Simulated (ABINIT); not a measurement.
# FeS2 (Marcasite): G0W0 on several meshes in ABINIT

Aim: the GW shift of FeS2 (Marcasite) against the k mesh.

Method: PBE and many-body steps on it, plane waves, in ABINIT 10.8.3.

## 1. Starting point

The structure is orthorhombic, space group Pnnm (No. 58). The conventional cell has a = 4.445 Å, b = 5.425 Å, c = 3.386 Å, α = 90.00°, β = 90.00°, γ = 90.00°. Nearest to Fe lie 6 S at 2.24 to 2.25 Å. Nearest to S lie 1 S at 2.21 Å and 3 Fe at 2.24 to 2.25 Å. Farther neighbours and most contacts between anions are not listed.

As a file:

```cif
data_structure
_symmetry_space_group_name_H-M 'Pnnm'
_symmetry_Int_Tables_number 58
_cell_length_a 4.4446
_cell_length_b 5.4246
_cell_length_c 3.3864
_cell_angle_alpha 90.000
_cell_angle_beta 90.000
_cell_angle_gamma 90.000
_cell_volume 81.65
loop_
_atom_site_label
_atom_site_type_symbol
_atom_site_symmetry_multiplicity
_atom_site_Wyckoff_symbol
_atom_site_fract_x
_atom_site_fract_y
_atom_site_fract_z
_atom_site_occupancy
Fe1 Fe 2 a 0.00000 0.00000 0.00000 1
S1 S 4 g 0.20040 0.37870 0.00000 1
```

The cell and positions come from the Crystallography Open Database and are kept as given unless a step says otherwise.

## 2. Empty states on the mesh, 4×2×4 mesh, 297 bands

This step: ABINIT 10.8.3; DFT, PBE, plane waves, norm-conserving pseudopotentials.

The sums over transitions need many empty states on a uniform mesh; this step solves for them.

The input, run.abi:

```
acell 3*1.0 Angstrom
rprim 
  4.444600000000 0.000000000000 0.000000000000
  0.000000000000 5.424600000000 0.000000000000
  0.000000000000 0.000000000000 3.386400000000
ntypat 2
znucl 26 16
natom 6
typat 1 1 2 2 2 2
xred 
  0.000000000000 0.000000000000 0.000000000000
  0.500000000000 0.500000000000 0.500000000000
  0.200400000000 0.378700000000 0.000000000000
  0.799600000000 0.621300000000 0.000000000000
  0.700400000000 0.121300000000 0.500000000000
  0.299600000000 0.878700000000 0.500000000000
pp_dirpath "pseudos"
pseudos "Fe.upf, S.upf"
ecut 41
ngkpt 4 2 4
nshiftk 1
shiftk 0 0 0
kptopt 1
chksymbreak 0
iscf -2
irdden 1
istwfk *1
nband 297
nbdbuf 26
tolwfr 1e-09
nstep 60
prtvol 0
indata_prefix "in"
outdata_prefix "out"
tmpdata_prefix "tmp"
```

The run is started by

```
$ OMP_NUM_THREADS=1 mpirun -n 16 abinit run.abi > log
```

Numbers of over 12 decimals in the logs are rounded to 6 here.

Log:

```text
.Version 10.8.3 of ABINIT. v10.8.2 released Aug 2026.

 Symmetries : space group Pn n m (# 58); Bravais oP (primitive ortho.)
[... echo of the input left out ...]
== DATASET  1 ==================================================================
-   mpi_nproc: 16, omp_nthreads: 1 (-1 if OMP is not activated)
-    --> not optimal distribution: autoparal keyword recommended in input file <--

--- !DatasetInfo
iteration_state: {dtset: 1, }
dimensions: {natom: 6, nkpt: 18, mband: 297, nsppol: 1, nspinor: 1, nspden: 1, mpw: 6944, }
cutoff_energies: {ecut:  41.0, pawecutdg:  -1.0, }
[...]
4.39931    4.42599    4.44306    4.44379    4.44923    4.45066    4.46645    4.47808
   4.47918    4.51691    4.51780    4.54292    4.55020    4.55252    4.55567    4.55862
   4.56532
 prteigrs : prtvol=0 or 1, do not print more k-points.

== END DATASET(S) ==============================================================
================================================================================

 -outvars: echo values of variables after computation  --------
            nband         297
             nkpt          18
          spgroup          58
 [... the other variables as echoed above ...]

 Calculation completed.
```

Run time: 6.6 min. Hardware: 16 MPI ranks of Arm Neoverse N1, shared host; peak memory 1.9 GiB.

Numbers from this step:

| Property | Result |
| --- | --- |
| gap | 0.8106 eV |
| k of the valence top | 0, 0.5, 0.25 |
| k of the conduction bottom | 0, 0.5, 0.5 |
| least direct gap | 1.134 eV |
| k points computed | 18 |
| lowest point of the top converged band, above the valence top | 104.0648 eV |

On this mesh the gap is 0.811 eV.

The density comes from a self-consistent run that is not shown.

## 3. Screening, 4×2×4 mesh, 127 bands, screening to 141.5 eV

The RPA dielectric matrix is built and inverted for each q.

This step: RPA screening on PBE, plane waves, norm-conserving pseudopotentials.

Changes to run.abi since step 2:

```diff
@@ -24,10 +24,11 @@
 chksymbreak 0
-iscf -2
-irdden 1
 istwfk *1
-nband 297
-nbdbuf 26
-tolwfr 1e-09
-nstep 60
-prtvol 0
+occopt 1
+irdwfk 1
+optdriver 3
+nband 127
+ecuteps 5.2
+inclvkb 2
+awtr 1
+symchi 1
 indata_prefix "in"
```

Log:

```text
.Version 10.8.3 of ABINIT. v10.8.2 released Aug 2026.

 Symmetries : space group Pn n m (# 58); Bravais oP (primitive ortho.)
[... echo of the input left out ...]
== DATASET  1 ==================================================================
-   mpi_nproc: 16, omp_nthreads: 1 (-1 if OMP is not activated)

--- !DatasetInfo
iteration_state: {dtset: 1, }
dimensions: {natom: 6, nkpt: 18, mband: 127, nsppol: 1, nspinor: 1, nspden: 1, mpw: 6944, }
cutoff_energies: {ecut:  41.0, pawecutdg:  -1.0, }
electrons: {nelect:   5.60000000E+01, charge:   0.00000000E+00, occopt:   1.00000000E+00, tsmear:   1.00000000E-02, }

 SCREENING: Calculation of the susceptibility and dielectric matrices

 Based on a program developped by R.W. Godby, V. Olevano, G. Onida, and L. Reining.
 Incorporated in ABINIT by V. Olevano, G.-M. Rignanese, and M. Torrent.
.Using double precision arithmetic ; gwpc =  8

[... cell and pseudopotentials left out ...]
--------------------------------------------------------------------------------

 ==== K-mesh for the wavefunctions ====
 Number of points in the irreducible wedge :    18
[... list of points left out ...]
 Together with  8 symmetry operations and time-reversal symmetry
 yields    32 points in the full Brillouin Zone.

 ==== Q-mesh for the screening function ====
 Number of points in the irreducible wedge :    18
[... list of points left out ...]
 Together with  8 symmetry operations and time-reversal symmetry
 yields    32 points in the full Brillouin Zone.

 setmesh: FFT mesh size selected  =    40x   48x   30
          total number of points  =        57600

 vcoul_init : cutoff-mode = AUXILIARY_FUNCTION
 q-points for optical limit:   1
     1)      0.000010    0.000020    0.000030

- screening: taking advantage of time-reversal symmetry
- Maximum band index for partially occupied states nbvw = 28
- Remaining bands to be divided among processors   nbcw = 99
- Number of bands treated by each node ~6

 Number of electrons calculated from density =   56.0000; Expected =   56.0000
 average of density, n =  0.101637
 r_s =    1.3293
 omega_plasma =   30.7526 [eV]

 calculating chi0 at frequencies [eV] :
  1    0.000000E+00    0.000000E+00
  2    0.000000E+00    3.075261E+01

--------------------------------------------------------------------------------
  q-point number  1        q = ( 0.000000, 0.000000, 0.000000) [r.l.u.]
--------------------------------------------------------------------------------
[... chi0 elements left out ...]
 For q-point:  0.000010 0.000020 0.000030
  dielectric constant =  19.7531
  dielectric constant without local fields =  20.4953

  Average fulfillment of the sum rule on Im[epsilon] for q-point    1 :     50.07  [%]
[... wings left out ...]
  q-point number  2        q = ( 0.250000, 0.000000, 0.000000) [r.l.u.]
--------------------------------------------------------------------------------
[... chi0 elements left out ...]
  Average fulfillment of the sum rule on Im[epsilon] for q-point    2 :     59.11  [%]

 [... 16 further q-points ...]
```

Wall time 5.3 min (16 MPI ranks); peak memory 11 GiB.

Numbers from this step:

* ε∞ with local fields, on this mesh, along the program's q direction: 19.75
* the same without local fields: 20.50
* plasma frequency: 30.75 eV
* plane waves in the screening matrix: 321

Local fields lower ε∞ by 4 %. On a Γ-centred mesh this coarse the value itself is usually too large, while a short band sum pulls it down.

## 4. 4×2×4

The self-energy is evaluated for the states that the input lists, and the levels follow from it, in one-shot runs by the linearised quasiparticle equation.

This step: G0W0 on PBE, plane waves, norm-conserving pseudopotentials.

Changes to run.abi since step 3:

```diff
@@ -27,8 +27,19 @@
 irdwfk 1
-optdriver 3
+optdriver 4
 nband 127
+gwcalctyp 0
+ecutsigx 41
+symsigma 1
+nkptgw 3
+kptgw 
+  0.0000000000 0.5000000000 0.2500000000
+  0.0000000000 0.5000000000 0.5000000000
+  0.0000000000 0.0000000000 0.0000000000
+bdgw 
+  27 30
+  27 30
+  27 30
 ecuteps 5.2
-inclvkb 2
-awtr 1
-symchi 1
+irdscr 1
+ppmodel 1
 indata_prefix "in"
```

Log:

```text
.Version 10.8.3 of ABINIT. v10.8.2 released Aug 2026.

 Symmetries : space group Pn n m (# 58); Bravais oP (primitive ortho.)
[... echo of the input left out ...]
== DATASET  1 ==================================================================
-   mpi_nproc: 16, omp_nthreads: 1 (-1 if OMP is not activated)

--- !DatasetInfo
iteration_state: {dtset: 1, }
dimensions: {natom: 6, nkpt: 18, mband: 127, nsppol: 1, nspinor: 1, nspden: 1, mpw: 6944, }
cutoff_energies: {ecut:  41.0, pawecutdg:  -1.0, }
electrons: {nelect:   5.60000000E+01, charge:   0.00000000E+00, occopt:   1.00000000E+00, tsmear:   1.00000000E-02, }

 SIGMA: Calculation of the GW corrections

 Based on a program developped by R.W. Godby, V. Olevano, G. Onida, and L. Reining.
 Incorporated in ABINIT by V. Olevano, G.-M. Rignanese, and M. Torrent.
.Using double precision arithmetic ; gwpc =  8

[... cell and pseudopotentials left out ...]
--------------------------------------------------------------------------------

 ==== K-mesh for the wavefunctions ====
 Number of points in the irreducible wedge :    18
[... list of points left out ...]
 Together with  8 symmetry operations and time-reversal symmetry
 yields    32 points in the full Brillouin Zone.

 ==== Q-mesh for screening function ====
 Number of points in the irreducible wedge :    18
[... list of points left out ...]
 Together with  8 symmetry operations and time-reversal symmetry
 yields    32 points in the full Brillouin Zone.

 vcoul_init : cutoff-mode = AUXILIARY_FUNCTION
 q-points for optical limit:   1
     1)      0.000010    0.000020    0.000030
 setmesh: FFT mesh size selected  =    50x   60x   40
          total number of points  =       120000

 Number of electrons calculated from density =   56.0000; Expected =   56.0000
 average of density, n =  0.101637
 r_s =    1.3293
 omega_plasma =   30.7526 [eV]

 === KS Band Gaps ===
  >>>> For spin  1
   Minimum direct gap =   1.1345 [eV], located at k-point      :   0.0000  0.5000  0.5000
   Fundamental gap    =   0.8106 [eV], Top of valence bands at :   0.0000  0.5000  0.2500
                                       Bottom of conduction at :   0.0000  0.5000  0.5000
 SIGMA fundamental parameters:
 PLASMON POLE MODEL  1
 number of plane-waves for SigmaX                 6907
 number of plane-waves for SigmaC and W            321
 number of plane-waves for wavefunctions          6907
 number of bands                                   127
 number of independent spin polarizations            1
 number of spinorial components                      1
 number of k-points in IBZ                          18
 number of q-points in IBZ                          18
 number of symmetry operations                       8
 number of k-points in BZ                           32
 number of q-points in BZ                           32
 number of frequencies for dSigma/dE                 9
 frequency step for dSigma/dE [eV]                0.25
 number of omega for Sigma on real axis              0
 max omega for Sigma on real axis  [eV]           0.00
 zcut for avoiding poles [eV]                     0.10

 EPSILON^-1 parameters (SCR file):
 dimension of the eps^-1 matrix on file            321
 dimension of the eps^-1 matrix used               321
 number of plane-waves for wavefunctions          6907
 number of bands                                   127
 number of q-points in IBZ                          18
 number of frequencies                               2
 number of real frequencies                          1
 number of imag frequencies                          1

 matrix elements of self-energy operator (all in [eV])

 Perturbative Calculation

--- !SelfEnergy_ee
iteration_state: {dtset: 1, }
kpoint     : [   0.000,    0.500,    0.250, ]
spin       : 1
KS_gap     :    1.334
QP_gap     :    1.457
Delta_QP_KS:    0.123
data: !SigmaeeData |
     Band     E0 <VxcDFT>   SigX SigC(E0)      Z dSigC/dE  Sig(E)    E-E0       E
       27   9.279 -25.350 -30.028   6.000   0.720  -0.389 -24.399   0.951  10.231
       28   9.279 -25.350 -30.028   6.000   0.720  -0.389 -24.399   0.951  10.231
       29  10.614 -23.283 -17.847  -3.977   0.736  -0.358 -22.209   1.074  11.688
       30  10.614 -23.283 -17.847  -3.977   0.736  -0.358 -22.209   1.074  11.688

--- !SelfEnergy_ee
iteration_state: {dtset: 1, }
kpoint     : [   0.000,    0.500,    0.500, ]
spin       : 1
KS_gap     :    1.134
QP_gap     :    1.393
Delta_QP_KS:    0.258
data: !SigmaeeData |
     Band     E0 <VxcDFT>   SigX SigC(E0)      Z dSigC/dE  Sig(E)    E-E0       E
       27   8.956 -27.082 -32.596   7.075   0.704  -0.420 -25.983   1.099  10.055
       28   8.956 -27.082 -32.596   7.075   0.704  -0.420 -25.983   1.099  10.055
[...]
--- !SelfEnergy_ee
iteration_state: {dtset: 1, }
kpoint     : [   0.000,    0.000,    0.000, ]
spin       : 1
KS_gap     :    1.739
QP_gap     :    0.964
Delta_QP_KS:   -0.775
data: !SigmaeeData |
     Band     E0 <VxcDFT>   SigX SigC(E0)      Z dSigC/dE  Sig(E)    E-E0       E
[...]
28   8.753 -25.487 -27.657   3.622   0.721  -0.388 -24.441   1.046   9.800
       29  10.492 -13.170  -9.432  -3.394   0.787  -0.271 -12.899   0.271  10.763
       30  10.678 -26.700 -22.327  -2.559   0.722  -0.385 -25.390   1.310  11.988

== END DATASET(S) ==============================================================
================================================================================

 -outvars: echo values of variables after computation  --------
           etotal      0.0000000000E+00
            nband         127
             nkpt          18
          spgroup          58
 [... the other variables as echoed above ...]

 Calculation completed.
```

The job ended after 26 s (16 MPI ranks; peak memory 5.6 GiB; 6.8 min of CPU time).

Numbers from this step:

- G0W0 gap on the points computed: 0.532 eV
- starting gap on the mesh: 0.8106 eV
- k of the valence top: 0, 0.5, 0.25
- k of the conduction bottom: 0, 0, 0
- Z at the valence top: 0.72
- Z at the conduction bottom: 0.787
- least direct G0W0 gap on the computed points: 0.9630 eV

The gap on the mesh goes from 0.81 eV to 0.53 eV, a correction of −0.28 eV.

## 5. Empty states on the mesh, 2×2×2 mesh, 139 bands

This step: DFT, PBE, plane waves, norm-conserving pseudopotentials.

Changes to run.abi since step 4:

```diff
@@ -19,3 +19,3 @@
 ecut 41
-ngkpt 4 2 4
+ngkpt 2 2 2
 nshiftk 1
@@ -24,22 +24,10 @@
 chksymbreak 0
+iscf -2
+irdden 1
 istwfk *1
-occopt 1
-irdwfk 1
-optdriver 4
-nband 127
-gwcalctyp 0
-ecutsigx 41
-symsigma 1
-nkptgw 3
-kptgw 
-  0.0000000000 0.5000000000 0.2500000000
-  0.0000000000 0.5000000000 0.5000000000
-  0.0000000000 0.0000000000 0.0000000000
-bdgw 
-  27 30
-  27 30
-  27 30
-ecuteps 5.2
-irdscr 1
-ppmodel 1
+nband 139
+nbdbuf 12
+tolwfr 1e-09
+nstep 60
+prtvol 0
 indata_prefix "in"
```

Log:

```text
.Version 10.8.3 of ABINIT. v10.8.2 released Aug 2026.

 Symmetries : space group Pn n m (# 58); Bravais oP (primitive ortho.)
[... echo of the input left out ...]
== DATASET  1 ==================================================================
-   mpi_nproc: 16, omp_nthreads: 1 (-1 if OMP is not activated)
-    --> not optimal distribution: autoparal keyword recommended in input file <--

--- !DatasetInfo
iteration_state: {dtset: 1, }
dimensions: {natom: 6, nkpt: 8, mband: 139, nsppol: 1, nspinor: 1, nspden: 1, mpw: 6944, }
cutoff_energies: {ecut:  41.0, pawecutdg:  -1.0, }
[...]
2.23084    2.23243    2.23588    2.25172    2.25731    2.25803    2.29637    2.30302
   2.34777    2.35336    2.35682    2.39115    2.39587    2.41357    2.42937    2.43256
   2.44922    2.48630    2.48876
 prteigrs : prtvol=0 or 1, do not print more k-points.

== END DATASET(S) ==============================================================
================================================================================

 -outvars: echo values of variables after computation  --------
            nband         139
             nkpt           8
          spgroup          58
 [... the other variables as echoed above ...]

 Calculation completed.
```

Wall time 58 s (16 MPI ranks); peak memory 1.2 GiB; 15 min of CPU time.

Numbers from this step:

```yaml
gap: 0.9034 eV
k_of_the_valence_top: 0.5, 0, 0
k_of_the_conduction_bottom: 0, 0.5, 0.5
least_direct_gap: 1.134 eV
k_points_computed: 8
lowest_point_of_the_top_converged_band_above_the_valence_top: 53.3008 eV
```

On this mesh the gap is 0.903 eV.

## 6. Screening, 2×2×2 mesh, 127 bands, screening to 141.5 eV

This step: RPA screening on PBE, plane waves, norm-conserving pseudopotentials.

Changes to run.abi since step 5:

```diff
@@ -24,10 +24,11 @@
 chksymbreak 0
-iscf -2
-irdden 1
 istwfk *1
-nband 139
-nbdbuf 12
-tolwfr 1e-09
-nstep 60
-prtvol 0
+occopt 1
+irdwfk 1
+optdriver 3
+nband 127
+ecuteps 5.2
+inclvkb 2
+awtr 1
+symchi 1
 indata_prefix "in"
```

Log:

```text
.Version 10.8.3 of ABINIT. v10.8.2 released Aug 2026.

 Symmetries : space group Pn n m (# 58); Bravais oP (primitive ortho.)
[... echo of the input left out ...]
== DATASET  1 ==================================================================
-   mpi_nproc: 16, omp_nthreads: 1 (-1 if OMP is not activated)

--- !DatasetInfo
iteration_state: {dtset: 1, }
dimensions: {natom: 6, nkpt: 8, mband: 127, nsppol: 1, nspinor: 1, nspden: 1, mpw: 6944, }
cutoff_energies: {ecut:  41.0, pawecutdg:  -1.0, }
electrons: {nelect:   5.60000000E+01, charge:   0.00000000E+00, occopt:   1.00000000E+00, tsmear:   1.00000000E-02, }

 SCREENING: Calculation of the susceptibility and dielectric matrices

 Based on a program developped by R.W. Godby, V. Olevano, G. Onida, and L. Reining.
 Incorporated in ABINIT by V. Olevano, G.-M. Rignanese, and M. Torrent.
.Using double precision arithmetic ; gwpc =  8

[... cell and pseudopotentials left out ...]
--------------------------------------------------------------------------------

 ==== K-mesh for the wavefunctions ====
 Number of points in the irreducible wedge :     8
[... list of points left out ...]
 Together with  8 symmetry operations and time-reversal symmetry
 yields     8 points in the full Brillouin Zone.

 ==== Q-mesh for the screening function ====
 Number of points in the irreducible wedge :     8
[... list of points left out ...]
 Together with  8 symmetry operations and time-reversal symmetry
 yields     8 points in the full Brillouin Zone.

 setmesh: FFT mesh size selected  =    40x   48x   30
          total number of points  =        57600

 vcoul_init : cutoff-mode = AUXILIARY_FUNCTION
 q-points for optical limit:   1
     1)      0.000010    0.000020    0.000030

- screening: taking advantage of time-reversal symmetry
- Maximum band index for partially occupied states nbvw = 28
- Remaining bands to be divided among processors   nbcw = 99
- Number of bands treated by each node ~6

 Number of electrons calculated from density =   56.0000; Expected =   56.0000
 average of density, n =  0.101637
 r_s =    1.3293
 omega_plasma =   30.7526 [eV]

 calculating chi0 at frequencies [eV] :
  1    0.000000E+00    0.000000E+00
  2    0.000000E+00    3.075261E+01

--------------------------------------------------------------------------------
  q-point number  1        q = ( 0.000000, 0.000000, 0.000000) [r.l.u.]
--------------------------------------------------------------------------------
[... chi0 elements left out ...]
 For q-point:  0.000010 0.000020 0.000030
  dielectric constant =  18.1860
  dielectric constant without local fields =  18.9447

  Average fulfillment of the sum rule on Im[epsilon] for q-point    1 :     50.09  [%]
[... wings left out ...]
  q-point number  2        q = ( 0.500000, 0.000000, 0.000000) [r.l.u.]
--------------------------------------------------------------------------------
[... chi0 elements left out ...]
  Average fulfillment of the sum rule on Im[epsilon] for q-point    2 :     55.29  [%]

 [... 6 further q-points ...]
```

Wall time 48 s (16 MPI ranks); peak memory 5.6 GiB.

Numbers from this step:

* ε∞ with local fields, on this mesh, along the program's q direction: 18.19
* the same without local fields: 18.94
* plasma frequency: 30.75 eV
* plane waves in the screening matrix: 321

(Continued in part 2 of 2.)

[Paths, hosts, dates, memory and timing lines, banners, echoed tables and standing remarks are left out of the program output.]

[Logs are printed without paths, hosts, clocks, repeated set-up lines and the standing remarks that a program may print on its own settings, such as how far it seeks lower states.]

[Runs of the session that timed out or met a known fault of the program may be left out.]

[Hosts, paths, dates, database ids (printed as entryN), source tags and the programs' standing remarks are cut or masked in the printed files.]

[G0W0 gaps are taken among the corrected bands and points alone; a level outside them can change the order at an edge.]

[Where the unnamed code stands beside ABINIT at settings called matched, ABINIT's density can come from a denser mesh and the files from another edition; pairs whose starting gaps differed by over 0.03 eV were left out, so agreement reads better than it is.]
